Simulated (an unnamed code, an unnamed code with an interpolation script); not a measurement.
**Settings in Wannier-interpolated G0W0: WS2 (Tungstenite)**

How do the Wannier model and the GW settings move the interpolated bands of WS2 (Tungstenite)?

Program: the unnamed code. Level of theory: maximally localised Wannier functions, LDA, plane waves, PAW; PAW set soft_1. Results are calculated unless marked as measured.

The database entry behind the starting cell differs from later determinations by our own check (an axis about 1.4 % long against later determinations), so it need not match the best structure at ambient conditions.

**1. The structure**

The structure is hexagonal, space group P6_3/mmc (No. 194). The conventional cell has a = 3.180 Å, b = 3.180 Å, c = 12.500 Å, α = 90.00°, β = 90.00°, γ = 120.00°. Nearest to W lie 6 S at 2.41 Å. S has 3 W at 2.41 Å nearest. Farther neighbours and most contacts between anions are not listed.

The cell and positions come from the Crystallography Open Database and are kept as given unless a step says otherwise. Spin-orbit coupling is left out unless a step names it.

**2. Wannier model on 12×12×4**

Localised functions give a small Hamiltonian that interpolates between mesh points at no cost.

input.yaml reads:

```yaml
crystal:
  lattice:
    - [3.18, 0.0, 0.0]
    - [-1.59, 2.753960784, 0.0]
    - [0.0, 0.0, 12.5]
  atoms:
    - { symbol: W, position: [0.3333333333, 0.6666666667, 0.25] }
    - { symbol: W, position: [0.6666666667, 0.3333333333, 0.75] }
    - { symbol: S, position: [0.3333333333, 0.6666666667, 0.625] }
    - { symbol: S, position: [0.6666666667, 0.3333333333, 0.125] }
    - { symbol: S, position: [0.3333333333, 0.6666666667, 0.875] }
    - { symbol: S, position: [0.6666666667, 0.3333333333, 0.375] }
kpoints:
  mp_grid: { grid: [6, 6, 2] }
hamiltonian:
  xc: lda
  pseudopotentials: { kind: paw, paw: { folder: soft_1 }, xc_functional: pbe }
scf:
  occupations: { method: fixed }
  n_extra_bands: 58
output:
  wannier:
    kmesh: [12, 12, 4]
    projections: [{ species: S, l: p, shell: 3 }, { species: W, l: d, shell: 5 }]
    minimise: true
    write_hr: true
    seedname: w
    conv_tol: 1.0e-06
    max_iter: 20000
    stability_check: false
    disentanglement:
      window: [3.31, 16.87]
      frozen_window: [3.31, 13.21]
      conv_tol: 1.0e-08
```

On the command line:

```bash
$ dft run input.yaml --threads 3 --pin off --max-ram 92160MiB --backend cuda --events-out ev --progress --plain --runs-dir out --devices 1 --max-vram 13GiB
```

Numbers of over 12 decimals in the logs are rounded to 6 here.

The program printed:

```text
scf.n_extra_bands = 58 over 26 filled bands (N_el = 52.0): the run solves 84 bands
GPUs: using 1 of 1 available (devices: 1).
Engine: dft, x86_64-unknown-linux-gnu
Pseudopotentials: kind: paw
Pseudopotential: W, paw, valence charge 14, recommended cutoff 420 eV (normal), soft_1/W.paw
Pseudopotential: S, paw, valence charge 6, recommended cutoff 420 eV (normal), soft_1/S.paw
Functional definition: SPW92
  exchange = slater_x
  correlation = pw_c
device memory: the entry about to start is reckoned to put 3.5 GiB on a device that reports 62.7 GiB free (of which the cap on the GPU budget leaves the run 13.0 GiB)
GPU FFT provider: cuFFT
GPU libraries: cuBLAS 13.8.2, cuFFT 12.4.0, cuSOLVER 12.3.4
Crystal: 6 atoms, lattice volume = 109.470 Å³
Basis set: ecut = 420 eV, 2129 PW (Γ)
Bands: 84, of which v1, the nominal top of the filled ones, is band 26 counted from 1 (25 counted from 0)
Symmetry: 24 space group operations
Space group: P63/mmc (ITA 194), of the structure as read, at distance tolerance 4.8e-5 Å
k-points: 14 of 72
Non-local potential: W, projectors of the file, l = 0: 3, l = 1: 2, l = 2: 2, l = 3: 1
Non-local potential: S, projectors of the file, l = 0: 2, l = 1: 2, l = 2: 1
PAW form: soft (Blöchl's): semilocal exchange-correlation on the pseudo side does not see the compensation charge
PAW frozen core: W, regenerated for the run's functional, and the local potential with it (the file was generated under x = pbe(κ = 0.804, μ = 0.219515), c = pbe(β = 0.066725))
PAW frozen core: S, regenerated for the run's functional, and the local potential with it (the file was generated under x = pbe(κ = 0.804, μ = 0.219515), c = pbe(β = 0.066725))
PAW one-centre angular grid: W, 590 points (default); XC on 64 Gauss nodes
PAW one-centre angular grid: S, 110 points (default); XC on 64 Gauss nodes
Initial density: superposition of atomic densities (chi_scale 0.1, normalization cell, long waves kept (reshape's long-wave potential 0.03 eV rms))
Initial wavefunctions: pseudopotential atomic-orbital guess
GPU buffer pool allocated for 51840 grid points (all kernels)
GPU transforms: local potential and band sums: pruned to the plane-wave sphere, on 24×24×90
Functional: x = slater, c = lda
SCF iter   1: F=—  HF=-23745.906191 eV  |F-HF|=—  |Δ(HF+E_count)|=         —  Δρ=3.93e-2  dr2=3.02e0  ethr=3.10e-3  ⟨swp⟩=4.8  Hψ=4318  notcnv=0  defer=760
preconditioner: auto → Resta (q_TF=auto, 2.410 Å⁻¹)  ε∞=1.9  [insulator: Δε(μ)=0.775 eV  Ē_g=21.992 eV  n_scr=26 (ndim 8)  ℏωp=21.3 eV  f_vac=0.004  ε∞_Penn≈1.9]
SCF iter   2: F=—  HF=-23745.098117 eV  |F-HF|=—  |Δ(HF+E_count)|=   8.08e-1  Δρ=2.16e-2  dr2=5.35e-1  ethr=3.10e-3  ⟨swp⟩=1.9  Hψ=1390  notcnv=0  defer=770
[...]
E_local      = -3566.617362  (includes V_loc(G=0)·N_el)
  E_nonlocal   = 103.587719
  E_hartree    = 1476.539640
  E_xc         = -885.224246
  E_vxc        = -795.771868  (∫ρ·V_xc dr)
  E_paw        = -18956.325586  (= ΣΔE_a)
  E_vpaw       = -375.337769  (= ΣTr[D̂ρ^β])
  E_aug_tail   = 0.000307  (compensation charges beyond the density's cutoff)
  E_ewald      = -3187.763116
  E_core_change = 1.179289  (= ΣΔE_core)
  E_smearing   = -0.000000  (= −TS)
  E_closure    = 0.000000  (closes the sum)
  Σ components = -23744.967226   (vs F -23744.967226, Δ=0.00e0)
--- Band table (eV; the first three rows and the last of 14) ---
  k-point 0: bands = [... 22 lower, 8.6804, 9.4215, 9.7934, 10.9400, 13.1679, 13.1679, 13.1757, 13.1757, ... 54 higher]
  k-point 1: bands = [... 22 lower, 8.6592, 8.6592, 10.6342, 10.6342, 13.1651, 13.1651, 13.1651, 13.1651, ... 54 higher]
  k-point 2: bands = [... 22 lower, 8.6451, 9.5129, 9.7333, 10.1259, 12.4627, 12.9256, 12.9845, 13.1234, ... 54 higher]
  k-point 13: bands = [... 22 lower, 7.9425, 7.9425, 10.2569, 10.2569, 12.0702, 12.0702, 13.4999, 13.4999, ... 54 higher]
Wannier search: line search 1 of at most 20000: gauge-dependent spread (as the search counts it) 3.7743033 Å², largest recent change 1.8e-1 Å² against conv_tol 1.0e-6 Å², 0 stops escaped
Wannier search: line search 100 of at most 20000: gauge-dependent spread (as the search counts it) 3.1817628 Å², largest recent change 5.0e-6 Å² against conv_tol 1.0e-6 Å², 0 stops escaped
Wannier search: line search 200 of at most 20000: gauge-dependent spread (as the search counts it) 3.1812730 Å², largest recent change 5.8e-6 Å² against conv_tol 1.0e-6 Å², 0 stops escaped
Wannier search: line search 300 of at most 20000: gauge-dependent spread (as the search counts it) 3.1808079 Å², largest recent change 4.8e-6 Å² against conv_tol 1.0e-6 Å², 0 stops escaped
Wannier search: line search 400 of at most 20000: gauge-dependent spread (as the search counts it) 3.1803628 Å², largest recent change 4.4e-6 Å² against conv_tol 1.0e-6 Å², 0 stops escaped
Wannier search: line search 500 of at most 20000: gauge-dependent spread (as the search counts it) 3.1799345 Å², largest recent change 4.9e-6 Å² against conv_tol 1.0e-6 Å², 0 stops escaped
Wannier search: line search 600 of at most 20000: gauge-dependent spread (as the search counts it) 3.1795299 Å², largest recent change 4.2e-6 Å² against conv_tol 1.0e-6 Å², 0 stops escaped
Wannier search: line search 700 of at most 20000: gauge-dependent spread (as the search counts it) 3.1791446 Å², largest recent change 3.8e-6 Å² against conv_tol 1.0e-6 Å², 0 stops escaped
[...]
Wannier search: line search 2300 of at most 20000: gauge-dependent spread (as the search counts it) 3.1752222 Å², largest recent change 1.6e-6 Å² against conv_tol 1.0e-6 Å², 0 stops escaped
Wannier search: line search 2400 of at most 20000: gauge-dependent spread (as the search counts it) 3.1750862 Å², largest recent change 1.4e-6 Å² against conv_tol 1.0e-6 Å², 0 stops escaped
Wannier search: line search 2500 of at most 20000: gauge-dependent spread (as the search counts it) 3.1749593 Å², largest recent change 1.3e-6 Å² against conv_tol 1.0e-6 Å², 0 stops escaped
Wannier search: line search 2600 of at most 20000: gauge-dependent spread (as the search counts it) 3.1748398 Å², largest recent change 1.3e-6 Å² against conv_tol 1.0e-6 Å², 0 stops escaped
[key lines of the parts left out:]
SCF converged after 8 iterations
Free energy (F): -23744.967226 eV
Fermi energy:    10.940033 eV
```

It took 66 s on 1 × NVIDIA H100 80GB HBM3 (shared by 6 runs) with 3 threads of AMD EPYC 7R13 (Zen 3), shared host; peak memory 1.5 GiB.

This step gave:

- gauge-invariant spread: 41.27 Å²
- diagonal spread: 0.09955 Å²
- off-diagonal spread: 3.075 Å²
- total spread: 44.45 Å²
- least projectability: 0.4311
- localisation steps: 2666
- disentanglement steps: 57
- r.m.s. interpolation error: 3.47e-4 eV
- r.m.s. error near the gap: 5.55e-4 eV

Near the gap the model misses directly solved bands by 0.6 meV r.m.s. and by 4 meV at most in the window tested. This tests the starting bands, not the corrections carried with them.

**3. Wannier model on 6×6×2**

Edit input.yaml of step 2 so:

```diff
@@ -22,3 +22,3 @@
   wannier:
-    kmesh: [12, 12, 4]
+    kmesh: [6, 6, 2]
     projections: [{ species: S, l: p, shell: 3 }, { species: W, l: d, shell: 5 }]
```

The program printed:

```text
[...]
GPUs: using 1 of 1 available (devices: 1).
[...]
GPU FFT provider: cuFFT
GPU libraries: cuBLAS 13.8.2, cuFFT 12.4.0, cuSOLVER 12.3.4
Crystal: 6 atoms, lattice volume = 109.470 Å³
Basis set: ecut = 420 eV, 2129 PW (Γ)
Bands: 84, of which v1, the nominal top of the filled ones, is band 26 counted from 1 (25 counted from 0)
Symmetry: 24 space group operations
[...]
k-points: 14 of 72
[...]
GPU buffer pool allocated for 51840 grid points (all kernels)
[...]
SCF iter   1: F=—  HF=-23745.906191 eV  |F-HF|=—  |Δ(HF+E_count)|=         —  Δρ=3.93e-2  dr2=3.02e0  ethr=3.10e-3  ⟨swp⟩=4.8  Hψ=4318  notcnv=0  defer=760
[...]
SCF iter   8: F=-23744.967226 eV  HF=-23744.967226 eV  |F-HF|=2.26e-9  |Δ(HF+E_count)|=   9.68e-8  Δρ=2.09e-6  dr2=3.94e-9  ethr=1.92e-10  ⟨swp⟩=12.7  Hψ=8747  notcnv=0
SCF 1 converged in 8 iterations: F = -23744.967226 eV  dr2 = 3.94e-9
[...]
NSCF: frozen V_eff on 14 k-points
[...]
SCF converged after 8 iterations
Free energy (F): -23744.967226 eV
[...]
Internal energy: -23744.967226 eV  (E = F + TS)
E sigma→0 (E₀):  -23744.967226 eV
Fermi energy:    10.940033 eV
[...]
--- Band table (eV; the first three rows and the last of 14) ---
  k-point 0: bands = [... 22 lower, 8.6804, 9.4215, 9.7934, 10.9400, 13.1679, 13.1679, 13.1757, 13.1757, ... 54 higher]
  k-point 1: bands = [... 22 lower, 8.6592, 8.6592, 10.6342, 10.6342, 13.1651, 13.1651, 13.1651, 13.1651, ... 54 higher]
  k-point 2: bands = [... 22 lower, 8.6451, 9.5129, 9.7333, 10.1259, 12.4627, 12.9256, 12.9845, 13.1234, ... 54 higher]
  k-point 13: bands = [... 22 lower, 7.9425, 7.9425, 10.2569, 10.2569, 12.0702, 12.0702, 13.4999, 13.4999, ... 54 higher]
[...]
WARN: <dir> 448 periodic images of 416 elements of H(R) lie 4.88e-4 to 1.95e-3 Å beyond their element's nearest image, near the 9.77e-4 Å window within which an element is shared among its images; whether they share it moves the interpolated H(k) by 1.3e-2 eV (Frobenius norm, root mean square over the Brillouin zone); at the model's own mesh points H(k) does not change
```

The job ended after 18 s (1 × NVIDIA H100 80GB HBM3 (shared by 6 runs) with 3 threads; peak memory 0.98 GiB; 16 s of CPU time).

This step gave:

```
gauge-invariant spread     : 38.12 Å²
diagonal spread            : 0.08980 Å²
off-diagonal spread        : 3.162 Å²
total spread               : 41.37 Å²
least projectability       : 0.4330
localisation steps         : 440
disentanglement steps      : 21
r.m.s. interpolation error : 0.007612 eV
r.m.s. error near the gap  : 0.01095 eV
```

Near the gap the model misses directly solved bands by 10.9 meV r.m.s. and by 64 meV at most in the window tested. This tests the starting bands, not the corrections carried with them.

Frozen up to 2.27 eV; above it the model need not follow the bands. The electronic bands at the labelled points (eV, zero at the valence-band top; v1 is the highest filled band, c1 the lowest empty one):

```csv
point,v4,v3,v2,v1,c1,c2,c3,c4
Γ,-2.26,-1.52,-1.15,0.00,2.23,2.23,2.24,2.24
halfway,-2.55,-1.82,-1.59,-1.45,1.25,1.82,1.98,2.25
M,-1.97,-1.81,-1.66,-1.50,2.15,2.19,2.55,2.73
halfway,-2.88,-2.55,-1.20,-0.99,1.82,1.90,2.71,2.71
K,-2.86,-2.86,-0.76,-0.59,1.13,1.13,2.07,3.21
halfway,-2.06,-1.77,-1.54,-1.51,0.97,1.76,1.99,2.07
Γ,-2.26,-1.52,-1.15,0.00,2.23,2.23,2.24,2.24
halfway,-2.27,-2.08,-0.71,-0.07,2.23,2.23,2.23,2.23
A,-2.28,-2.28,-0.31,-0.31,2.23,2.23,2.23,2.23
halfway,-2.28,-2.28,-1.48,-1.48,1.68,1.68,1.89,1.89
L,-1.89,-1.89,-1.56,-1.56,2.17,2.17,2.65,2.65
halfway,-2.77,-2.77,-1.08,-1.08,1.87,1.87,2.71,2.71
H,-3.00,-3.00,-0.68,-0.68,1.13,1.13,2.56,2.56
halfway,-1.97,-1.97,-1.52,-1.52,1.34,1.34,2.10,2.10
A,-2.28,-2.28,-0.31,-0.31,2.23,2.23,2.23,2.23
jump to L,-1.89,-1.89,-1.56,-1.56,2.17,2.17,2.65,2.65
halfway,-1.95,-1.83,-1.62,-1.51,2.16,2.18,2.58,2.71
M,-1.97,-1.81,-1.66,-1.50,2.15,2.19,2.55,2.73
jump to H,-3.00,-3.00,-0.68,-0.68,1.13,1.13,2.56,2.56
halfway,-2.92,-2.92,-0.74,-0.62,1.13,1.13,2.19,3.01
K,-2.86,-2.86,-0.76,-0.59,1.13,1.13,2.07,3.21
```

The same for Kohn-Sham, solved directly:

```csv
point,v4,v3,v2,v1,c1,c2,c3,c4
Γ,-2.26,-1.52,-1.15,0.00,2.23,2.23,2.24,2.24
M,-1.97,-1.81,-1.66,-1.50,2.15,2.19,2.49,2.73
K,-2.86,-2.86,-0.76,-0.59,1.13,1.13,2.07,3.21
Γ,-2.26,-1.52,-1.15,0.00,2.23,2.23,2.24,2.24
A,-2.28,-2.28,-0.31,-0.31,2.23,2.23,2.23,2.23
L,-1.89,-1.89,-1.56,-1.56,2.17,2.17,2.63,2.63
H,-3.00,-3.00,-0.68,-0.68,1.13,1.13,2.56,2.56
A,-2.28,-2.28,-0.31,-0.31,2.23,2.23,2.23,2.23
L,-1.89,-1.89,-1.56,-1.56,2.17,2.17,2.63,2.63
M,-1.97,-1.81,-1.66,-1.50,2.15,2.19,2.49,2.73
H,-3.00,-3.00,-0.68,-0.68,1.13,1.13,2.56,2.56
K,-2.86,-2.86,-0.76,-0.59,1.13,1.13,2.07,3.21
```

**4. A faulty Wannier input**

Edit input.yaml of step 3 so:

```diff
@@ -30,5 +30,2 @@
     stability_check: false
-    disentanglement:
-      window: [3.31, 16.87]
-      frozen_window: [3.31, 13.21]
-      conv_tol: 1.0e-08
+    disentanglement: { window: [3.31, 16.87] }
```

The program printed:

```text
[...]
GPUs: using 1 of 1 available (devices: 1).
[...]
GPU FFT provider: cuFFT
GPU libraries: cuBLAS 13.8.2, cuFFT 12.4.0, cuSOLVER 12.3.4
Crystal: 6 atoms, lattice volume = 109.470 Å³
Basis set: ecut = 420 eV, 2129 PW (Γ)
Bands: 84, of which v1, the nominal top of the filled ones, is band 26 counted from 1 (25 counted from 0)
Symmetry: 24 space group operations
[...]
k-points: 14 of 72
[...]
GPU buffer pool allocated for 51840 grid points (all kernels)
[...]
SCF iter   1: F=—  HF=-23745.906191 eV  |F-HF|=—  |Δ(HF+E_count)|=         —  Δρ=3.93e-2  dr2=3.02e0  ethr=3.10e-3  ⟨swp⟩=4.8  Hψ=4318  notcnv=0  defer=760
[...]
SCF iter   8: F=-23744.967226 eV  HF=-23744.967226 eV  |F-HF|=2.26e-9  |Δ(HF+E_count)|=   9.68e-8  Δρ=2.09e-6  dr2=3.94e-9  ethr=1.92e-10  ⟨swp⟩=12.7  Hψ=8747  notcnv=0
SCF 1 converged in 8 iterations: F = -23744.967226 eV  dr2 = 3.94e-9
[...]
SCF converged after 8 iterations
Free energy (F): -23744.967226 eV
[...]
Internal energy: -23744.967226 eV  (E = F + TS)
E sigma→0 (E₀):  -23744.967226 eV
Fermi energy:    10.940033 eV
[...]
--- Band table (eV; the first three rows and the last of 14) ---
  k-point 0: bands = [... 22 lower, 8.6804, 9.4215, 9.7934, 10.9400, 13.1679, 13.1679, 13.1757, 13.1757, ... 54 higher]
  k-point 1: bands = [... 22 lower, 8.6592, 8.6592, 10.6342, 10.6342, 13.1651, 13.1651, 13.1651, 13.1651, ... 54 higher]
  k-point 2: bands = [... 22 lower, 8.6451, 9.5129, 9.7333, 10.1259, 12.4627, 12.9256, 12.9845, 13.1234, ... 54 higher]
  k-point 13: bands = [... 22 lower, 7.9425, 7.9425, 10.2569, 10.2569, 12.0702, 12.0702, 13.4999, 13.4999, ... 54 higher]
[...]
```

The job ended after 21 s (1 × NVIDIA H100 80GB HBM3 (shared by 6 runs) with 3 threads; peak memory 0.99 GiB; 23 s of CPU time).

This step gave:

| Item | Value |
| --- | --- |
| gauge-invariant spread | 37.87 Å² |
| diagonal spread | 0.06845 Å² |
| off-diagonal spread | 3.055 Å² |
| total spread | 40.99 Å² |
| least projectability | 0.4330 |
| localisation steps | 2300 |
| disentanglement steps | 50 |
| r.m.s. interpolation error | 0.02005 eV |
| r.m.s. error near the gap | 0.01344 eV |

No frozen window. Electronic bands along the path, in eV, zero at the valence-band top; v1 is the highest filled band, c1 the lowest empty one:

```csv
point,v4,v3,v2,v1,c1,c2,c3,c4
Γ,-2.26,-1.52,-1.15,0.02,2.23,2.23,2.24,2.24
halfway,-2.55,-1.82,-1.59,-1.45,1.25,1.82,1.99,2.27
M,-1.97,-1.81,-1.65,-1.50,2.15,2.19,2.56,2.74
halfway,-2.88,-2.55,-1.18,-0.98,1.82,1.92,2.70,2.71
K,-2.86,-2.86,-0.76,-0.59,1.13,1.13,2.07,3.21
halfway,-2.06,-1.77,-1.54,-1.51,0.97,1.76,1.99,2.07
Γ,-2.26,-1.52,-1.15,0.02,2.23,2.23,2.24,2.24
halfway,-2.27,-2.08,-0.71,-0.06,2.23,2.23,2.23,2.23
A,-2.28,-2.28,-0.30,-0.30,2.23,2.23,2.23,2.23
halfway,-2.28,-2.28,-1.48,-1.48,1.69,1.69,1.89,1.89
L,-1.89,-1.89,-1.56,-1.56,2.17,2.17,2.65,2.65
halfway,-2.77,-2.77,-1.07,-1.07,1.87,1.87,2.71,2.71
H,-3.00,-3.00,-0.68,-0.68,1.13,1.13,2.56,2.56
halfway,-1.97,-1.97,-1.52,-1.52,1.34,1.34,2.10,2.10
A,-2.28,-2.28,-0.30,-0.30,2.23,2.23,2.23,2.23
jump to L,-1.89,-1.89,-1.56,-1.56,2.17,2.17,2.65,2.65
halfway,-1.95,-1.83,-1.62,-1.51,2.16,2.18,2.59,2.71
M,-1.97,-1.81,-1.65,-1.50,2.15,2.19,2.56,2.74
jump to H,-3.00,-3.00,-0.68,-0.68,1.13,1.13,2.56,2.56
halfway,-2.92,-2.92,-0.74,-0.62,1.13,1.13,2.20,3.01
K,-2.86,-2.86,-0.76,-0.59,1.13,1.13,2.07,3.21
```

The same for Kohn-Sham, solved directly:

(Unchanged from step 3.)

The fault put into this input: nothing frozen.

**5. G0W0: 6×6×2 mesh, 456 empty bands, screening to 150 eV, PAW set soft_1 files**

G0W0 replaces the xc potential by the self-energy, built once from these orbitals. Only a window of levels is corrected, while the sums run over the empty bands that the input names.

This step: G0W0 on LDA, plane waves, PAW; PAW set soft_1.

input.yaml, the sections that differ from step 4:

```yaml
scf:
  occupations: { method: fixed }
gw:
  n_empty_bands: 456
  ecut_chi: 150.0
  qp_bands: [v14, c6]
  screening: { model: contour_deformation }
# crystal, kpoints, hamiltonian: as in step 4
# output: removed
```

The program printed:

```text
GPUs: using 1 of 1 available (devices: 1).
[...]
GPU FFT provider: cuFFT
GPU libraries: cuBLAS 13.8.2, cuFFT 12.4.0, cuSOLVER 12.3.4
Crystal: 6 atoms, lattice volume = 109.470 Å³
Basis set: ecut = 420 eV, 2129 PW (Γ)
Bands: 32, of which v1, the nominal top of the filled ones, is band 26 counted from 1 (25 counted from 0)
Symmetry: 24 space group operations
[...]
k-points: 14 of 72
[...]
0    20      8.6380   -20.2373     1.5346   -18.5295  0.7484     8.4642     8.4648  root
[...]
13    29     13.4999   -11.9001    -4.6621   -17.0685  0.7588    14.0118    14.0063  root
    13    30     13.4999   -11.9001    -4.6621   -17.0685  0.7588    14.0118    14.0063  root
    13    31     14.2863   -14.8352    -5.2176   -20.4930  0.7102    14.7350    14.7264  root
    13    32     14.2863   -14.8352    -5.2176   -20.4930  0.7102    14.7350    14.7264  root
[key lines of the parts left out:]
SCF converged after 8 iterations
Free energy (F): -23744.967226 eV
Fermi energy:    10.940062 eV
```

It took 2.2 min on 1 × NVIDIA H100 80GB HBM3 (shared by 6 runs) with 3 threads; peak memory 1.6 GiB; 3.6 min of CPU time.

The G0W0 gap on the mesh is 1.402 eV.

(Continued in part 2 of 2.)

[Paths, hosts, dates, memory and timing lines, banners, echoed tables and standing remarks are left out of the program output.]

[Logs are printed without paths, hosts, clocks, repeated set-up lines and the standing remarks that a program may print on its own settings, such as how far it seeks lower states.]

[Runs of the session that timed out or met a known fault of the program may be left out.]

[Hosts, paths, dates, database ids (printed as entryN), source tags and the programs' standing remarks are cut or masked in the printed files.]
